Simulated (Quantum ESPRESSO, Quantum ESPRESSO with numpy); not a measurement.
# GaP under uniaxial strain along [110], part 3 of 3

How do the gap, the valleys and the masses of GaP change under stress along [110]? The cell was relaxed beforehand at this level; its volume lies 1.1 % under that of the starting entry.

Quantum ESPRESSO 7.5; DFT PBEsol, scalar-relativistic, plane waves, GBRV ultrasoft pseudopotentials.

So far, gap (eV): step 4 (band edges, strain +0 %) 1.49; step 8 (strain 0.005) 1.45; step 10 (strain -0.01) 1.40; step 12 (strain 0.01) 1.40; step 14 (strain -0.015) 1.35.

### Step 16. Band edges, strain +1.5 %

bands.in

```
 &control
  verbosity = 'high'
    calculation='bands',
    prefix='x',
    outdir='./tmp',
    pseudo_dir='./pseudo',
 /
 &system
  nbnd = 20
    ibrav=0,
    nat=2,
    ntyp=2,
    ecutwfc=45.0,
    ecutrho=270.0,
    occupations='smearing',
    smearing='gaussian',
    degauss=0.001,
 /
 &electrons
  diago_full_acc = .true.
  diago_thr_init = 1.0d-9
    conv_thr=1.0d-10,
    mixing_beta=0.7,
    electron_maxstep=100,
 /
 ATOMIC_SPECIES
 Ga     69.7230  Ga.upf
 P      30.9738  P.upf
CELL_PARAMETERS angstrom
     0.020890604    2.734706078    2.696464647
     2.734706078    0.020890604    2.696464647
     2.755596682    2.755596682    0.000000000
ATOMIC_POSITIONS crystal
 Ga    -0.001091544  -0.001091544   0.001091544
 P      0.751091544   0.751091544   0.748908456
K_POINTS crystal
 212
   0.500000000  0.500000000  0.000000000 1
   0.500132994  0.517409680  0.017542673 1
   0.517409680  0.500132994  0.017542673 1
   0.517166227  0.517166227  0.000000000 1
   0.512404543  0.512404543  0.024809087 1
   0.487783538  0.512216462  0.000000000 1
   0.512232396  0.524448858  0.012404543 1
   0.487955685  0.500172147  0.012404543 1
      [... 204 more points cut here ...]
```

Run with:

```console
$ OMP_NUM_THREADS=1 mpirun -n 3 pw.x -nk 3 -in bands.in > bands.out
```

Output:

```text
[banner, memory and clock lines left out]
Program PWSCF v.7.5

     Atomic positions and unit cell read from directory:
     ./tmp/x.save/

     Message from routine setup:
     using ibrav=0 with symmetry is DISCOURAGED, use correct ibrav instead

     G-vector sticks info

     bravais-lattice index     =            0
     lattice parameter (alat)  =       7.2576  a.u.
     unit-cell volume          =     272.1556 (a.u.)^3
     number of atoms/cell      =            2
     number of atomic types    =            2
     number of electrons       =        24.00
[...]
18.8950  19.8921  20.5482  20.5848

          k =-0.0000 0.0244 0.7121 (  1378 PWs)   bands (ev):

[...]
18.8950  19.8921  20.5482  20.5848

          k =-0.0000-0.0000 0.7366 (  1374 PWs)   bands (ev):

[...]
18.8299  19.9297  20.5728  20.6067

     [... levels at further points cut ...]
          k = 0.0106-0.0106-0.0106 (  1393 PWs)   bands (ev):

   -86.1789 -86.1758 -86.1755  -6.8217  -6.8204  -6.8180  -6.7177  -6.7170
    -4.8630   7.5994   7.6816   7.7275   9.4752  11.4384  11.5067  11.6123
    16.2943  17.2452  17.4916  19.8648

     XML data file, pseudopotentials, collected wavefunctions
```

It took 28 s on 3 MPI ranks of Intel Xeon at 2.80GHz (Skylake/Cascade Lake), shared host; peak memory 0.1 GiB; 84 s of CPU time.

Principal masses from central differences at 0.008 and 0.03 1/Å; none where several bands meet, where no mass tensor could be fitted or where the gap at the point is too small for a parabola; 0.04 and 0.08 1/Å away from Γ, extrapolated to zero step, since the plane-wave count jumps with k; none for the valence maximum, since another band lies close below it and the curvature changes within a few kT or between the two step lengths. Band extrema:

```tsv
band	point	k1	k2	k3	valleys in the zone	degeneracy	E - E_VBM (eV)	direct gap there (eV)	m1 (m_e)	m2 (m_e)	m3 (m_e)	DOS mass of one valley (m_e)	conductivity mass (m_e)	non-parabolicity (1/eV)
conduction	(0.5,0.5,0)	0.5	0.5	0	1	1	1.333	4.077	-	-	-	-	-	-
conduction	(0,0.5,0.5)	0	0.5	0.5	2	1	1.493	4.227	-	-	-	-	-	-
conduction	(0,0.5,0)	0	0.5	0	2	1	1.458	2.599	0.125	0.137	1.76	0.312	0.189	-
valence	Γ	0	0	0	1	1	0	1.711	-	-	-	-	-	-
```

The gap is 1.333 eV, -160 meV against the first member of the series. An edge has no usable curvature at the listed point, so the true extremum may lie a little off it.

### Step 17. Cell, strain -2 %

The cell differs from the one that the last finished run ended in (c 3.897 → 3.763 Å, α 59.5 → 60.6°, β 59.5 → 60.6°; other edges change by under 0.2 %).

relax.in

```
 &control
    calculation='relax',
    prefix='x',
    outdir='./tmp',
    pseudo_dir='./pseudo',
    tprnfor=.true.,
    tstress=.true.,
    forc_conv_thr=1.5d-04,
    etot_conv_thr=1.0d-06,
    nstep=40,
 /
 &system
    ibrav=0,
    nat=2,
    ntyp=2,
    ecutwfc=45.0,
    ecutrho=270.0,
    occupations='smearing',
    smearing='gaussian',
    degauss=0.001,
 /
 &electrons
    conv_thr=1.0d-10,
    mixing_beta=0.7,
    electron_maxstep=100,
 /
 &ions
 /
ATOMIC_SPECIES
 Ga     69.7230  Ga.upf
 P      30.9738  P.upf
CELL_PARAMETERS angstrom
    -0.027735798    2.688311905    2.738318948
     2.688311905   -0.027735798    2.738318948
     2.660576106    2.660576106    0.000000000
ATOMIC_POSITIONS crystal
 Ga     0.000000000   0.000000000   0.000000000
 P      0.750000000   0.750000000   0.750000000
K_POINTS automatic
 8 8 8 0 0 0
```

Run with:

```console
$ OMP_NUM_THREADS=1 mpirun -n 3 pw.x -nk 3 -in relax.in > relax.out
```

Output:

```text
[banner, memory and clock lines left out]
Program PWSCF v.7.5

     Message from routine setup:
     using ibrav=0 with symmetry is DISCOURAGED, use correct ibrav instead

     G-vector sticks info

     bravais-lattice index     =            0
     lattice parameter (alat)  =       7.2518  a.u.
     unit-cell volume          =     267.0691 (a.u.)^3
     number of atoms/cell      =            2
     number of atomic types    =            2
[...]
bfgs converged in   4 scf cycles and   3 bfgs steps
     (criteria: energy <  1.0E-06 Ry, force <  1.5E-04 Ry/Bohr)

     End of BFGS Geometry Optimization

     Final energy             =    -430.5304057547 Ry

     File ./tmp/x.bfgs deleted, as requested
Begin final coordinates

ATOMIC_POSITIONS (crystal)
Ga               0.0014995311        0.0014995311       -0.0014995311
P                0.7485004689        0.7485004689        0.7514995311
End final coordinates

     XML data file, charge density, pseudopotentials, collected wavefunctions
[key lines of the parts left out:]
!    total energy              =    -430.53040575 Ry
the Fermi energy is     8.9918 ev
convergence has been achieved in   5 iterations
```

Run time: 49 s. Hardware: 3 MPI ranks; peak memory 0.1 GiB.

With a free strain of +0.04 % and +0.86 %, built into this cell, the stress on the free axes is gone.

### Step 18. Band edges, strain -2 %

bands.in

```
 &control
  verbosity = 'high'
    calculation='bands',
    prefix='x',
    outdir='./tmp',
    pseudo_dir='./pseudo',
 /
 &system
  nbnd = 20
    ibrav=0,
    nat=2,
    ntyp=2,
    ecutwfc=45.0,
    ecutrho=270.0,
    occupations='smearing',
    smearing='gaussian',
    degauss=0.001,
 /
 &electrons
  diago_full_acc = .true.
  diago_thr_init = 1.0d-9
    conv_thr=1.0d-10,
    mixing_beta=0.7,
    electron_maxstep=100,
 /
 ATOMIC_SPECIES
 Ga     69.7230  Ga.upf
 P      30.9738  P.upf
CELL_PARAMETERS angstrom
    -0.027735798    2.688311905    2.738318948
     2.688311905   -0.027735798    2.738318948
     2.660576106    2.660576106    0.000000000
ATOMIC_POSITIONS crystal
 Ga     0.001499531   0.001499531  -0.001499531
 P      0.748500469   0.748500469   0.751499531
K_POINTS crystal
 265
   0.500000000  0.500000000  0.000000000 1
   0.499823428  0.517114325  0.016937754 1
   0.517114325  0.499823428  0.016937754 1
   0.517432680  0.517432680  0.000000000 1
   0.511976800  0.511976800  0.023953601 1
   0.487773490  0.512226510  0.000000000 1
   0.512201911  0.524428421  0.011976800 1
   0.487548379  0.499774889  0.011976800 1
      [... 257 more points cut here ...]
```

Run with:

```console
$ OMP_NUM_THREADS=1 mpirun -n 3 pw.x -nk 3 -in bands.in > bands.out
```

Output:

```text
[banner, memory and clock lines left out]
Program PWSCF v.7.5

     Atomic positions and unit cell read from directory:
     ./tmp/x.save/

     Message from routine setup:
     using ibrav=0 with symmetry is DISCOURAGED, use correct ibrav instead

     G-vector sticks info

     bravais-lattice index     =            0
     lattice parameter (alat)  =       7.2518  a.u.
     unit-cell volume          =     267.0691 (a.u.)^3
     number of atoms/cell      =            2
     number of atomic types    =            2
     number of electrons       =        24.00
[...]
19.1504  20.2733  20.8758  20.9383

          k = 0.0000 0.0244 0.7007 (  1360 PWs)   bands (ev):

[...]
19.1504  20.2733  20.8758  20.9383

          k = 0.0000 0.0000 0.7251 (  1362 PWs)   bands (ev):

[...]
19.0622  20.3199  20.9006  20.9616

     [... levels at further points cut ...]
          k =-0.3324-0.3888 0.3221 (  1367 PWs)   bands (ev):

   -85.9485 -85.9479 -85.9439  -6.6957  -6.5731  -6.5700  -6.4865  -6.4795
    -2.5306   1.1636   6.5854   6.6857   9.6363  12.4729  12.5875  16.0773
    18.5110  19.5015  19.7881  21.3215

     XML data file, pseudopotentials, collected wavefunctions
```

The job ended after 33 s (3 MPI ranks; peak memory 0.1 GiB).

Principal masses from central differences at 0.008 and 0.03 1/Å; none where several bands meet, where no mass tensor could be fitted or where the gap at the point is too small for a parabola; 0.04 and 0.08 1/Å away from Γ, extrapolated to zero step, since the plane-wave count jumps with k. Band extrema:

```tsv
band	point	k1	k2	k3	valleys in the zone	degeneracy	E - E_VBM (eV)	direct gap there (eV)	m1 (m_e)	m2 (m_e)	m3 (m_e)	DOS mass of one valley (m_e)	conductivity mass (m_e)	non-parabolicity (1/eV)
conduction	(0.5,0.5,0)	0.5	0.5	0	1	1	1.342	4.035	-	-	-	-	-	-
conduction	(0,0.5,0.5)	0	0.5	0.5	2	1	1.299	4.252	-	-	-	-	-	-
conduction	(0,0.5,0)	0	0.5	0	2	1	1.61	2.726	0.125	0.145	1.81	0.32	0.195	-
valence	Γ	0	0	0	1	1	0	1.776	0.09	0.373	2.83	0.456	0.212	3.1
conduction	(0,0,0.5)	0	0	0.5	2	1	1.416	2.713	0.128	0.136	1.77	0.314	0.191	-
```

The gap is 1.299 eV, -194 meV against the first member of the series. An edge has no usable curvature at the listed point, so the true extremum may lie a little off it.

### Step 19. Cell, strain +2 %

The cell differs from the one that the last finished run ended in (c 3.763 → 3.916 Å, α 60.6 → 59.4°, β 60.6 → 59.4°; other edges change by under 0.2 %).

relax.in: that of step 17 with these lines changed.

```diff
@@ -32,5 +32,5 @@
 CELL_PARAMETERS angstrom
-    -0.027735798    2.688311905    2.738318948
-     2.688311905   -0.027735798    2.738318948
-     2.660576106    2.660576106    0.000000000
+     0.027794969    2.741376081    2.690335298
+     2.741376081    0.027794969    2.690335298
+     2.769171050    2.769171050    0.000000000
 ATOMIC_POSITIONS crystal
```

Run with:

```console
$ OMP_NUM_THREADS=1 mpirun -n 3 pw.x -nk 3 -in relax.in > relax.out
```

Output:

```text
[banner, memory and clock lines left out]
Program PWSCF v.7.5

     Message from routine setup:
     using ibrav=0 with symmetry is DISCOURAGED, use correct ibrav instead

     G-vector sticks info

     bravais-lattice index     =            0
     lattice parameter (alat)  =       7.2586  a.u.
     unit-cell volume          =     272.8510 (a.u.)^3
     number of atoms/cell      =            2
     number of atomic types    =            2
[...]
bfgs converged in   5 scf cycles and   4 bfgs steps
     (criteria: energy <  1.0E-06 Ry, force <  1.5E-04 Ry/Bohr)

     End of BFGS Geometry Optimization

     Final energy             =    -430.5306227838 Ry

     File ./tmp/x.bfgs deleted, as requested
Begin final coordinates

ATOMIC_POSITIONS (crystal)
Ga              -0.0014367276       -0.0014367276        0.0014367276
P                0.7514367276        0.7514367276        0.7485632724
End final coordinates

     XML data file, charge density, pseudopotentials, collected wavefunctions
[key lines of the parts left out:]
!    total energy              =    -430.53062278 Ry
the Fermi energy is     8.5523 ev
convergence has been achieved in   2 iterations
```

Run time: 50 s. Hardware: 3 MPI ranks; peak memory 0.1 GiB; 2.4 min of CPU time.

With a free strain of -0.05 % and -0.90 %, built into this cell, the stress on the free axes is gone.

### Step 20. Band edges, strain +2 %

bands.in

```
 &control
  verbosity = 'high'
    calculation='bands',
    prefix='x',
    outdir='./tmp',
    pseudo_dir='./pseudo',
 /
 &system
  nbnd = 20
    ibrav=0,
    nat=2,
    ntyp=2,
    ecutwfc=45.0,
    ecutrho=270.0,
    occupations='smearing',
    smearing='gaussian',
    degauss=0.001,
 /
 &electrons
  diago_full_acc = .true.
  diago_thr_init = 1.0d-9
    conv_thr=1.0d-10,
    mixing_beta=0.7,
    electron_maxstep=100,
 /
 ATOMIC_SPECIES
 Ga     69.7230  Ga.upf
 P      30.9738  P.upf
CELL_PARAMETERS angstrom
     0.027794969    2.741376081    2.690335298
     2.741376081    0.027794969    2.690335298
     2.769171050    2.769171050    0.000000000
ATOMIC_POSITIONS crystal
 Ga    -0.001436728  -0.001436728   0.001436728
 P      0.751436728   0.751436728   0.748563272
K_POINTS crystal
 212
   0.500000000  0.500000000  0.000000000 1
   0.500176948  0.517452142  0.017629090 1
   0.517452142  0.500176948  0.017629090 1
   0.517127206  0.517127206  0.000000000 1
   0.512465649  0.512465649  0.024931299 1
   0.487784593  0.512215407  0.000000000 1
   0.512235885  0.524451292  0.012465649 1
   0.488014357  0.500229764  0.012465649 1
      [... 204 more points cut here ...]
```

Run with:

```console
$ OMP_NUM_THREADS=1 mpirun -n 3 pw.x -nk 3 -in bands.in > bands.out
```

Output:

```text
[banner, memory and clock lines left out]
Program PWSCF v.7.5

     Atomic positions and unit cell read from directory:
     ./tmp/x.save/

     Message from routine setup:
     using ibrav=0 with symmetry is DISCOURAGED, use correct ibrav instead

     G-vector sticks info

     bravais-lattice index     =            0
     lattice parameter (alat)  =       7.2586  a.u.
     unit-cell volume          =     272.8510 (a.u.)^3
     number of atoms/cell      =            2
     number of atomic types    =            2
     number of electrons       =        24.00
[...]
18.8615  19.8434  20.4994  20.5432

          k =-0.0000 0.0245 0.7139 (  1377 PWs)   bands (ev):

[...]
18.8615  19.8434  20.4994  20.5432

          k =-0.0000-0.0000 0.7383 (  1376 PWs)   bands (ev):

[...]
18.7988  19.8803  20.5229  20.5657

     [... levels at further points cut ...]
          k = 0.0106-0.0106-0.0106 (  1403 PWs)   bands (ev):

   -86.2108 -86.2068 -86.2063  -6.8521  -6.8503  -6.8471  -6.7485  -6.7475
    -4.8771   7.5409   7.6580   7.7076   9.4125  11.3824  11.4760  11.6124
    16.2511  17.1683  17.4928  19.7771

     XML data file, pseudopotentials, collected wavefunctions
```

It took 36 s on 3 MPI ranks; peak memory 0.1 GiB; 95 s of CPU time.

Principal masses from central differences at 0.008 and 0.03 1/Å; none where several bands meet, where no mass tensor could be fitted or where the gap at the point is too small for a parabola; 0.04 and 0.08 1/Å away from Γ, extrapolated to zero step, since the plane-wave count jumps with k; none for the valence maximum, since another band lies close below it and the curvature changes within a few kT or between the two step lengths. Band extrema:

```tsv
band	point	k1	k2	k3	valleys in the zone	degeneracy	E - E_VBM (eV)	direct gap there (eV)	m1 (m_e)	m2 (m_e)	m3 (m_e)	DOS mass of one valley (m_e)	conductivity mass (m_e)	non-parabolicity (1/eV)
conduction	(0.5,0.5,0)	0.5	0.5	0	1	1	1.267	4.008	-	-	-	-	-	-
conduction	(0,0.5,0.5)	0	0.5	0.5	2	1	1.494	4.22	-	-	-	-	-	-
conduction	(0,0.5,0)	0	0.5	0	2	1	1.405	2.544	0.123	0.138	1.74	0.31	0.189	-
valence	Γ	0	0	0	1	1	0	1.667	-	-	-	-	-	-
```

The gap is 1.267 eV, -226 meV against the first member of the series. An edge has no usable curvature at the listed point, so the true extremum may lie a little off it.

### Step 21. The series

This step: DFT PBEsol, scalar-relativistic, plane waves, GBRV ultrasoft pseudopotentials (Quantum ESPRESSO with numpy post-processing).

Strain along 110 imposed, the two axes across it free; first free axis [1-10], second 001. Series, by row:

```tsv
imposed strain	strain of the first free axis	strain of the second free axis	pressure (GPa)	volume (Å³/atom)	gap (eV)	VBM	CBM	electron conductivity mass (m_e)	hole conductivity mass (m_e)	next valence level below the top (eV)	next conduction valley above the bottom (eV)
-0.02	4.30e-4	0.00864	0.96	19.79	1.299	Γ	(0,0.5,0.5)	-	-	-	0.0427
-0.015	2.90e-4	0.00648	0.71	19.84	1.35	Γ	(0,0.5,0.5)	-	-	-	0.0422
-0.01	1.70e-4	0.00428	0.47	19.9	1.399	Γ	(0,0.5,0.5)	-	-	0.0856	0.0367
-0.005	7.00e-5	0.00203	0.23	19.95	1.448	Γ	(0,0.5,0.5)	-	-	0.0417	0.0238
0	-8.00e-5	-1.10e-4	0	20.01	1.493	Γ	(-0.5,-0.5,0)	-	-	-	0.1238
0.005	-2.10e-4	-0.00231	-0.24	20.06	1.451	Γ	(0.5,0.5,0)	-	-	0.0057	0.0414
0.01	-3.10e-4	-0.00455	-0.46	20.11	1.396	Γ	(0.5,0.5,0)	-	-	0.0114	0.0966
0.015	-3.90e-4	-0.00678	-0.68	20.16	1.333	Γ	(0.5,0.5,0)	-	-	0.0169	0.1252
0.02	-4.80e-4	-0.00904	-0.89	20.22	1.267	Γ	(0.5,0.5,0)	-	-	0.0223	0.1377
```

### Step 22. Summary of results

| Item | Value |
| --- | --- |
| strain -2 % | gap 1.299 eV |
| strain -1.5 % | gap 1.350 eV |
| strain -1 % | gap 1.399 eV |
| strain -0.5 % | gap 1.448 eV |
| strain +0 % | gap 1.493 eV |
| strain +0.5 % | gap 1.451 eV |
| strain +1 % | gap 1.396 eV |
| strain +1.5 % | gap 1.333 eV |
| strain +2 % | gap 1.267 eV |

What this shows: Under compression the gap changes by -97 meV for each per cent of compression (line through 5 points, worst residual 2 meV). Under tension the gap changes by -114 meV for each per cent of tension (line through 5 points, worst residual 9 meV). At small strain [1-10] responds with -0.03 times the imposed strain, and [001] with -0.44 times. The strain splits the valence top: the next level lies 86 meV below it at -1 % and 11 meV below it at +1 %. Without spin–orbit coupling, spacings that are not well above its splitting, and the hole masses, are not those of the real crystal. The structure type is kept, and no dislocations or phase changes relieve the strain. The electron mass in the table averages three directions; which valleys are lowest decides the masses in and across the plane. Masses in the series are curvatures where the edge is a single band and thermal averages where it is degenerate or crowded, so they are not all alike in kind. Semilocal functionals usually give gaps that are too small, and light masses that are too light along with them. Spin–orbit coupling is left out, which can shift and split bands of the heavier elements. Principal masses come from a fit over all directions and scatter against single directions by up to about 15 % where the bands are not parabolic.

[Launcher and loader lines and one remark on files are left out of these logs.]

[Logs are printed without paths, hosts, clocks, repeated set-up lines and the standing remarks that a program may print on its own settings, such as how far it seeks lower states.]

[Hosts, paths, dates, database ids (printed as entryN), source tags and the programs' standing remarks are cut or masked in the printed files.]
